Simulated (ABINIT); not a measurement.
# CdI2 (P-3m1): refractive index against wavelength

The refractive index of CdI2 (P-3m1) along x below the direct gap (2.62 eV on the mesh) is read from one computed spectrum, n = √(Re ε). x, y and z are the Cartesian axes of the input cell.

Cell: a, b, c = 4.244, 4.244, 6.859 Å (primitive vectors), 3 atoms.

Method: ABINIT 10.8.3, PBE, independent particles, k-mesh 9×9×5, Lorentzian half width 0.05 eV.

Launch of the response step: `optic optic.abi`. The run took 7.2 min, its band step included, on 4 threads of Intel(R) Xeon(R) Platinum 8488C (Sapphire Rapids), with other jobs on the host.

```
wavelength (nm)  photon energy E (eV)       n
           3000                 0.413  2.4625
           2000                 0.620  2.4712
           1550                 0.800  2.4819
           1310                 0.946  2.4929
           1064                 1.165  2.5136
            850                 1.459  2.5506
            700                 1.771       ?
```

In the single-oscillator model n² − 1 = E₀E_d/(E₀² − E²), so 1/(n² − 1) = E₀/E_d − E²/(E₀E_d) is linear in E².

Working, on the rows shown:

| x = E² (eV²) | y = 1/(n² − 1) |
| --- | --- |
| 0.170801 | 0.197476 |
| 0.384302 | 0.195816 |
| 0.639837 | 0.193805 |
| 0.895757 | 0.191771 |
| 1.35784 | 0.188034 |
| 2.12762 | 0.181635 |

Means: x̄ = 0.92936, ȳ = 0.19142. Σ(x − x̄)(y − ȳ) = -0.02087, Σ(x − x̄)² = 2.577. Slope = -0.02087 / 2.577 = -0.008098; intercept = ȳ − slope · x̄ = 0.19895. Turned back into n, the line misses the rows shown by at most 0.0005.

Q: Fill in the last column of the withheld row.

A: At x = 3.1372 the line gives y = 0.17354, that is 2.6004. The run gave 2.6049, so the extrapolation is off by 0.0045, 3 % of the range in the table.

Refitted with all rows, the slope is -0.008294 and the intercept 0.19909. These give E₀ = √(intercept/−slope) = 4.90 eV and E_d = E₀/intercept = 24.6 eV; E₀ is 1.9 times the direct gap. The electronic limit at long wavelengths, without lattice vibrations, is n = √(1 + 1/intercept) = 2.454. The cell comes from an older database entry, whose edges can be off by a per cent or so. Excitons are left out and so are local fields; PBE gaps are as a rule too small. The values come from a sum over the points of one k-mesh and carry its error, which grows as the direct gap shrinks. Spin-orbit coupling is left out.

[Logs are printed without paths, hosts, clocks, repeated set-up lines and the standing remarks that a program may print on its own settings, such as how far it seeks lower states.]
